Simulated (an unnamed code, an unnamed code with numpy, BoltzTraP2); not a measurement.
# CsLuS2: deformation potentials from strained cells

Aim: how do the band edges of CsLuS2 move and split under small strains? The cell was relaxed beforehand at this level; its volume lies 3.5 % under that of the starting entry.

Method: DFT PBEsol, scalar-relativistic, plane waves, PAW, in the unnamed code.

Most raw output is cut from this account.

**1. Set-up**

The structure is trigonal, space group R-3m (No. 166). The conventional cell has a = 3.951 Å, b = 3.951 Å, c = 23.722 Å, α = 90.00°, β = 90.00°, γ = 120.00°. Nearest to Cs lie 6 S at 3.40 Å. Nearest to Lu lie 6 S at 2.69 Å. Nearest to S lie 3 Lu at 2.69 Å and 3 Cs at 3.40 Å. Farther neighbours and most contacts between anions are not listed.

**2. Tighter thresholds**

The runs that follow take small differences, which need a base closer to rest than an ordinary relaxation gives.

Contents of input.yaml:

```yaml
crystal:
  lattice:
    - [1.9755687465, 1.1405951476, 7.9074355538]
    - [-1.9755687465, 1.1405951476, 7.9074355538]
    - [0.0, -2.2811902952, 7.9074355538]
  atoms:
    - { symbol: Cs, position: [1.0, 0.0, 0.0] }
    - { symbol: Lu, position: [0.5, 0.5, 0.5] }
    - { symbol: S, position: [0.7730063418, 0.7730063418, 0.7730063418] }
    - { symbol: S, position: [0.2269936582, 0.2269936582, 0.2269936582] }
kpoints:
  mp_grid: { grid: [9, 9, 9] }
hamiltonian:
  xc: pbesol
scf:
  occupations: { method: fixed }
output:
  forces: true
  stress: true
  eigenvalues: true
relax:
  adjacent_minimum: "off"
  f_tol: 0.001
  max_steps: 60
  cell: { stress_tol: 0.01 }
```

Command:

```bash
$ dft run input.yaml --threads 2 --pin off --max-ram 5120MiB --backend cpu --events-out ev --progress --plain --runs-dir out
```

Run time: 14 s. Hardware: 2 threads of Intel Xeon 6975P-C (Granite Rapids), shared host; peak memory 0.62 GiB.

Little changed from the start: no atom moved by 0.005 Å and no cell edge by 0.1 %.

Numbers from this step:

| Quantity | Value |
| --- | --- |
| free energy | -21974.4491 eV |
| pressure | 4.39e-4 GPa |
| energy per atom | -5493.6123 eV |
| volume per atom | 26.72 Å³ |
| VBM k | 0, 0, 0 |
| CBM k | 0.1111, -0.4444, -0.4444 |
| gap on the ground-state mesh | 1.886 eV |
| direct gap on the ground-state mesh | 2.577 eV |

**3. Curvature at the band edges**

Central differences along 13 directions give the curvature at each extremum. Two step lengths are used, which the caption names.

Contents of input.yaml:

```yaml
crystal:
  lattice:
    - [1.9754043768, 1.1405002487, 7.9067865285]
    - [-1.9754043768, 1.1405002487, 7.9067865285]
    - [0.0, -2.2810004974, 7.9067865285]
  atoms:
    - { symbol: Cs, position: [1.0, 0.0, 0.0] }
    - { symbol: Lu, position: [0.5, 0.5, 0.5] }
    - { symbol: S, position: [0.7729947329, 0.7729947329, 0.7729947329] }
    - { symbol: S, position: [0.2270052671, 0.2270052671, 0.2270052671] }
kpoints:
  mp_grid: { grid: [9, 9, 9] }
hamiltonian:
  xc: pbesol
scf:
  occupations: { method: gaussian, width: 0.01 }
  n_extra_bands: 10
output:
  eigenvalues: true
  eigenstates:
    kpoints:
      - [0.0, -0.5, -0.5]
      - [0.002515163, -0.502515163, -0.5]
      - [0.00145213, -0.49854787, -0.50290426]
      - [0.010067233, -0.489932767, -0.489932767]
      - [0.0028053, -0.500751678, -0.502053622]
      - [0.000751678, -0.5028053, -0.497946378]
      - [0.008897098, -0.49465988, -0.492881391]
      - [-0.00534012, -0.508897098, -0.507118609]
      [... 151 more points cut here ...]
checkpoint:
  read: start.run
  write: ck
  compress: false
  write_wavefunctions: false
  write_every: 100000
```

The job ended after 8.3 s (2 threads; peak memory 0.61 GiB; 16 s of CPU time).

This step gave:

```yaml
gap: 1.846 eV
least_direct_gap_at_the_extrema: 2.563 eV
```

Principal masses from central differences at 0.008 and 0.03 1/Å; none where several bands meet, where no mass tensor could be fitted or where the gap at the point is too small for a parabola. Band extrema:

```
      band  point  k1    k2    k3  valleys in the zone  degeneracy  E - E_VBM (eV)  direct gap there (eV)  m1 (m_e)  m2 (m_e)  m3 (m_e)  DOS mass of one valley (m_e)  conductivity mass (m_e)  non-parabolicity (1/eV)
conduction      F   0  -0.5  -0.5                    3           1           1.846                  2.563     0.259     0.408      1.31                         0.517                    0.424                        -
conduction      Γ   0     0     0                    1           1           2.759                  2.759     0.413     0.413     0.487                         0.436                    0.435                        -
   valence      Γ   0     0     0                    1           2               0                  2.759         -         -         -                             -                        -                        -
```

The refined gap is 1.846 eV, 40 meV under the value on the ground-state mesh, which misses an extremum. Spin–orbit coupling is left out, and with these heavy atoms it can move the edges and change the masses.

**4. Strained cell: uniform, +0.5 %**

Uniform scaling of the cell gives the volume potentials and the stiffness against it.

The cell differs from the one that the last finished run ended in (a 8.229 → 8.270 Å, b 8.229 → 8.270 Å, c 8.229 → 8.270 Å).

Contents of input.yaml:

```yaml
crystal:
  lattice:
    - [1.9852813987, 1.14620275, 7.9463204612]
    - [-1.9852813987, 1.14620275, 7.9463204612]
    - [0.0, -2.2924054999, 7.9463204612]
  atoms:
    - { symbol: Cs, position: [1.0, 0.0, 0.0] }
    - { symbol: Lu, position: [0.5, 0.5, 0.5] }
    - { symbol: S, position: [0.7729947329, 0.7729947329, 0.7729947329] }
    - { symbol: S, position: [0.2270052671, 0.2270052671, 0.2270052671] }
kpoints:
  mp_grid: { grid: [6, 6, 6] }
hamiltonian:
  xc: pbesol
scf:
  occupations: { method: gaussian, width: 0.01 }
  n_extra_bands: 8
output:
  forces: true
  stress: true
  eigenvalues: true
  eigenstates:
    kpoints: [[0.0, 0.5, 0.5], [0.5, 0.0, 0.5], [0.5, 0.5, 0.0], [0.0, 0.0, 0.0]]
  write_potential: true
  volumetric_format: npy
relax:
  adjacent_minimum: "off"
  f_tol: 0.002
  max_steps: 30
```

The job ended after 7.7 s (2 threads; peak memory 0.53 GiB; 15 s of CPU time).

Step by step:

```
step  energy less that of the first step (eV)  largest force component (eV/Å)
   1                                   0.0000                          0.0733
   2                                   0.0002                          0.0844
   3                                  -0.0006                          0.0003
   4                                  -0.0006                          0.0003
```

Relaxation step 2 was tried and not accepted.

The run keeps the 12 symmetry operations that it works with, so distortions that break them were not tested.

Final coordinates:

```xyz
4
Lattice="1.9853 1.1462 7.9463 -1.9853 1.1462 7.9463 0.0000 -2.2924 7.9463" Properties=species:S:1:pos:R:3 pbc="T T T"
Cs    1.9853    1.1462    7.9463
Lu    0.0000    0.0000   11.9195
S     0.0000    0.0000   18.4356
S     0.0000    0.0000    5.4034
```

From the run's Fermi level; bands 1 to 23 are filled. Levels at the listed points:

```
 k1   k2   k3  band 21 (eV)  band 22 (eV)  band 23 (eV)  band 24 (eV)  band 25 (eV)  band 26 (eV)
  0  0.5  0.5        -2.532        -1.763        -1.651        0.9415         3.088         4.087
0.5    0  0.5        -2.532        -1.763        -1.651        0.9415         3.088         4.087
0.5  0.5    0        -2.532        -1.763        -1.651        0.9415         3.088         4.087
  0    0    0        -1.052       -0.9415       -0.9415         1.792         2.632         2.697
```

The pressure is -0.68 GPa.

First to last step the energy falls by 0.001 eV; the largest move, 0.008 Å, is that of S3 and 1 other atom alike.

**5. Strained cell: uniform, -0.5 %**

The same strain reversed: the difference of the two runs gives the linear term.

The cell differs from the one that the last finished run ended in (a 8.270 → 8.188 Å, b 8.270 → 8.188 Å, c 8.270 → 8.188 Å).

input.yaml, as its differences from that of step 4:

```diff
@@ -2,5 +2,5 @@
   lattice:
-    - [1.9852813987, 1.14620275, 7.9463204612]
-    - [-1.9852813987, 1.14620275, 7.9463204612]
-    - [0.0, -2.2924054999, 7.9463204612]
+    - [1.965527355, 1.1347977475, 7.8672525959]
+    - [-1.965527355, 1.1347977475, 7.8672525959]
+    - [0.0, -2.269595495, 7.8672525959]
   atoms:
```

Wall time 7.7 s (2 threads); peak memory 0.52 GiB.

Step by step:

```
step  energy less that of the first step (eV)  largest force component (eV/Å)
   1                                   0.0000                          0.0747
   2                                   0.0003                          0.0942
   3                                  -0.0006                          0.0001
   4                                  -0.0006                          0.0001
```

Relaxation step 2 was tried and not accepted.

Forces are held to the 12 operations that the run works with; a distortion that breaks them can't arise in this run.

Final coordinates:

```cif
data_structure
_symmetry_space_group_name_H-M 'P 1'
_symmetry_Int_Tables_number 1
_cell_length_a 8.1881
_cell_length_b 8.1881
_cell_length_c 8.1881
_cell_angle_alpha 27.779
_cell_angle_beta 27.779
_cell_angle_gamma 27.779
_cell_volume 105.29
loop_
_atom_site_label
_atom_site_type_symbol
_atom_site_fract_x
_atom_site_fract_y
_atom_site_fract_z
_atom_site_occupancy
Cs1 Cs 0.00000 0.00000 0.00000 1
Lu2 Lu 0.50000 0.50000 0.50000 1
S3 S 0.77266 0.77266 0.77266 1
S4 S 0.22734 0.22734 0.22734 1
```

From the run's Fermi level; bands 1 to 23 are filled. Levels at the listed points:

```
 k1   k2   k3  band 21 (eV)  band 22 (eV)  band 23 (eV)  band 24 (eV)  band 25 (eV)  band 26 (eV)
  0  0.5  0.5        -2.561        -1.721        -1.626        0.9023         3.184         4.209
0.5    0  0.5        -2.561        -1.721        -1.626        0.9023         3.184         4.209
0.5  0.5    0        -2.561        -1.721        -1.626        0.9023         3.184         4.209
  0    0    0        -1.002       -0.9023       -0.9023         1.876         2.725         2.725
```

The pressure is 0.76 GPa.

**6. Strained cell: along x, +0.5 %**

A stretch along x gives the potentials and stresses for that axis.

input.yaml, as its differences from that of step 5:

```diff
@@ -2,5 +2,5 @@
   lattice:
-    - [1.965527355, 1.1347977475, 7.8672525959]
-    - [-1.965527355, 1.1347977475, 7.8672525959]
-    - [0.0, -2.269595495, 7.8672525959]
+    - [1.9852813987, 1.1405002487, 7.9067865285]
+    - [-1.9852813987, 1.1405002487, 7.9067865285]
+    - [0.0, -2.2810004974, 7.9067865285]
   atoms:
```

Elapsed: 12 s, on 2 threads; peak memory 0.59 GiB; 23 s of CPU time.

Hardly anything moved in the relaxation; the energy changed by under 0.2 meV an atom.

From the run's Fermi level; bands 1 to 23 are filled. Levels at the listed points:

```
 k1   k2   k3  band 21 (eV)  band 22 (eV)  band 23 (eV)  band 24 (eV)  band 25 (eV)  band 26 (eV)
  0  0.5  0.5        -2.537        -1.747         -1.64        0.9338         3.131         4.121
0.5    0  0.5        -2.537        -1.747         -1.64        0.9338         3.131         4.121
0.5  0.5    0        -2.562        -1.775        -1.637        0.9244         3.127         4.133
  0    0    0        -1.032       -0.9452       -0.9244         1.836          2.66          2.68
```

**7. Strained cell: along x, -0.5 %**

input.yaml, as its differences from that of step 6:

```diff
@@ -2,4 +2,4 @@
   lattice:
-    - [1.9852813987, 1.1405002487, 7.9067865285]
-    - [-1.9852813987, 1.1405002487, 7.9067865285]
+    - [1.965527355, 1.1405002487, 7.9067865285]
+    - [-1.965527355, 1.1405002487, 7.9067865285]
     - [0.0, -2.2810004974, 7.9067865285]
```

The job ended after 12 s (2 threads; peak memory 0.58 GiB; 23 s of CPU time).

No atom moved by 0.005 Å in the relaxation.

From the run's Fermi level; bands 1 to 23 are filled. Levels at the listed points:

```
 k1   k2   k3  band 21 (eV)  band 22 (eV)  band 23 (eV)  band 24 (eV)  band 25 (eV)  band 26 (eV)
  0  0.5  0.5        -2.561        -1.744        -1.645        0.9049         3.133         4.168
0.5    0  0.5        -2.561        -1.744        -1.645        0.9049         3.133         4.168
0.5  0.5    0        -2.536        -1.716        -1.648        0.9143         3.137         4.156
  0    0    0         -1.03       -0.9263       -0.9048         1.829          2.69         2.728
```

**8. Strained cell: along z, +0.5 %**

A stretch along z gives the potentials and stresses for that axis.

The cell differs from the one that the last finished run ended in (a 8.227 → 8.267 Å, b 8.227 → 8.267 Å, c 8.229 → 8.267 Å).

input.yaml, as its differences from that of step 7:

```diff
@@ -2,5 +2,5 @@
   lattice:
-    - [1.965527355, 1.1405002487, 7.9067865285]
-    - [-1.965527355, 1.1405002487, 7.9067865285]
-    - [0.0, -2.2810004974, 7.9067865285]
+    - [1.9754043768, 1.1405002487, 7.9463204612]
+    - [-1.9754043768, 1.1405002487, 7.9463204612]
+    - [0.0, -2.2810004974, 7.9463204612]
   atoms:
```

It took 6.3 s on 2 threads; peak memory 0.52 GiB; 12 s of CPU time.

From the run's Fermi level; bands 1 to 23 are filled. Levels at the listed points:

```
 k1   k2   k3  band 21 (eV)  band 22 (eV)  band 23 (eV)  band 24 (eV)  band 25 (eV)  band 26 (eV)
  0  0.5  0.5        -2.537         -1.74        -1.657        0.9208         3.093         4.127
0.5    0  0.5        -2.537         -1.74        -1.657        0.9208         3.093         4.127
0.5  0.5    0        -2.537         -1.74        -1.657        0.9208         3.093         4.127
  0    0    0        -1.049       -0.9208       -0.9208         1.788         2.691         2.716
```

**9. Strained cell: along z, -0.5 %**

The cell differs from the one that the last finished run ended in (a 8.267 → 8.191 Å, b 8.267 → 8.191 Å, c 8.267 → 8.191 Å, α 27.6 → 27.9°, β 27.6 → 27.9°, γ 27.6 → 27.9°).

input.yaml, as its differences from that of step 8:

```diff
@@ -2,5 +2,5 @@
   lattice:
-    - [1.9754043768, 1.1405002487, 7.9463204612]
-    - [-1.9754043768, 1.1405002487, 7.9463204612]
-    - [0.0, -2.2810004974, 7.9463204612]
+    - [1.9754043768, 1.1405002487, 7.8672525959]
+    - [-1.9754043768, 1.1405002487, 7.8672525959]
+    - [0.0, -2.2810004974, 7.8672525959]
   atoms:
```

Wall time 6.6 s (2 threads); peak memory 0.52 GiB; 12 s of CPU time.

From the run's Fermi level; bands 1 to 23 are filled. Levels at the listed points:

```
 k1   k2   k3  band 21 (eV)  band 22 (eV)  band 23 (eV)  band 24 (eV)  band 25 (eV)  band 26 (eV)
  0  0.5  0.5        -2.555        -1.745        -1.622        0.9236         3.178         4.169
0.5    0  0.5        -2.555        -1.745        -1.622        0.9236         3.178         4.169
0.5  0.5    0        -2.555        -1.745        -1.622        0.9236         3.178         4.169
  0    0    0        -1.006       -0.9236       -0.9236         1.883         2.702         2.706
```

**10. Deformation potentials**

Levels of different cells share no zero. Differences between bands need none; single edges are taken against a deep semicore band.

This step: DFT PBEsol, scalar-relativistic, plane waves, PAW (unnamed code with numpy post-processing).

This step gave:

- modulus for uniform scaling (Voigt): 47.8 GPa
- conduction volume potential: 4.651 eV, from the deepest semicore band
- valence volume potential: 2.04 eV, from the deepest semicore band
- longitudinal constants: 88.2, 88.2, 100.8 GPa, along x, y and z of the run's Cartesian frame, ions relaxed
- effective acoustic potentials: 4.48, 2.68 eV, electrons and holes, as the scattering model takes them: the volume part, with a shear part where a uniaxial potential or b and d were obtained; below cubic symmetry the r.m.s. over the strain directions that were run, each counted once
- bulk modulus: 47.5 GPa
- volume deformation potential of the gap: 2.611 eV, dE_gap/dlnV
- pressure coefficient of the gap: -60.2 meV/GPa

Central differences at +-0.005; hydro per unit volume strain; mean over a degenerate set; potential at the nuclei: smooth potential under a Gaussian of 0.2 Å, mean over atoms; neither reference gives absolute potentials. Deformation, by row:

```
strain        band  point  kx (Å⁻¹)  ky (Å⁻¹)  kz (Å⁻¹)  dE/d(strain), from the electrostatic potential at the nuclei (eV)  the same from the deepest semicore band (eV)  lowest branch less the mean (eV)  highest branch less the mean (eV)
 hydro  conduction      F     0.795     0.459    -0.265                                                                  -                                         4.651                                 -                                  -
 hydro     valence      Γ         0         0         0                                                                  -                                          2.04                                 0                                  0
    xx  conduction      F     0.795     0.459    -0.265                                                                  -                                          6.56                                 -                                  -
    xx  conduction      F         0    -0.918    -0.265                                                                  -                                         4.674                                 -                                  -
    xx     valence      Γ         0         0         0                                                                  -                                         1.743                            -2.119                              2.119
    zz  conduction      F     0.795     0.459    -0.265                                                                  -                                         2.057                                 -                                  -
    zz     valence      Γ         0         0         0                                                                  -                                          2.61                                 0                                  0
```

One per cent more volume, by uniform scaling, moves the gap of 1.85 eV by +26 meV.

**11. Outcome**

| Property | Result |
| --- | --- |
| modulus for uniform scaling (Voigt) | 47.8 GPa |
| conduction volume potential | 4.651 eV, from the deepest semicore band |
| valence volume potential | 2.04 eV, from the deepest semicore band |
| longitudinal constants | 88.2, 88.2, 100.8 GPa, along x, y and z of the run's Cartesian frame, ions relaxed |
| effective acoustic potentials | 4.48, 2.68 eV, electrons and holes, as the scattering model takes them: the volume part, with a shear part where a uniaxial potential or b and d were obtained; below cubic symmetry the r.m.s. over the strain directions that were run, each counted once |
| bulk modulus | 47.5 GPa |
| volume deformation potential of the gap | 2.611 eV, dE_gap/dlnV |
| pressure coefficient of the gap | -60.2 meV/GPa |

The gap changes by 2.61 eV per unit of uniform volume strain, and by -60 meV per GPa of hydrostatic pressure. Uniform shrinking of the cell narrows the gap. Pressure strains the axes unevenly, so the pressure coefficient follows from the strain along each axis and is not the volume potential over the bulk modulus. Differences between bands need no reference. Shifts of a single edge depend on the reference, and the one used here is not absolute. Spin–orbit coupling is left out, which can shift and split bands of the heavier elements. Below cubic symmetry pressure strains the axes unequally, so the pressure coefficient is built from the potentials along the axes and differs from −a/B.

[Launcher and loader lines and one remark on files are left out of these logs.]

[Logs are printed without paths, hosts, clocks, repeated set-up lines and the standing remarks that a program may print on its own settings, such as how far it seeks lower states.]

[Hosts, paths, dates, database ids (printed as entryN), source tags and the programs' standing remarks are cut or masked in the printed files.]
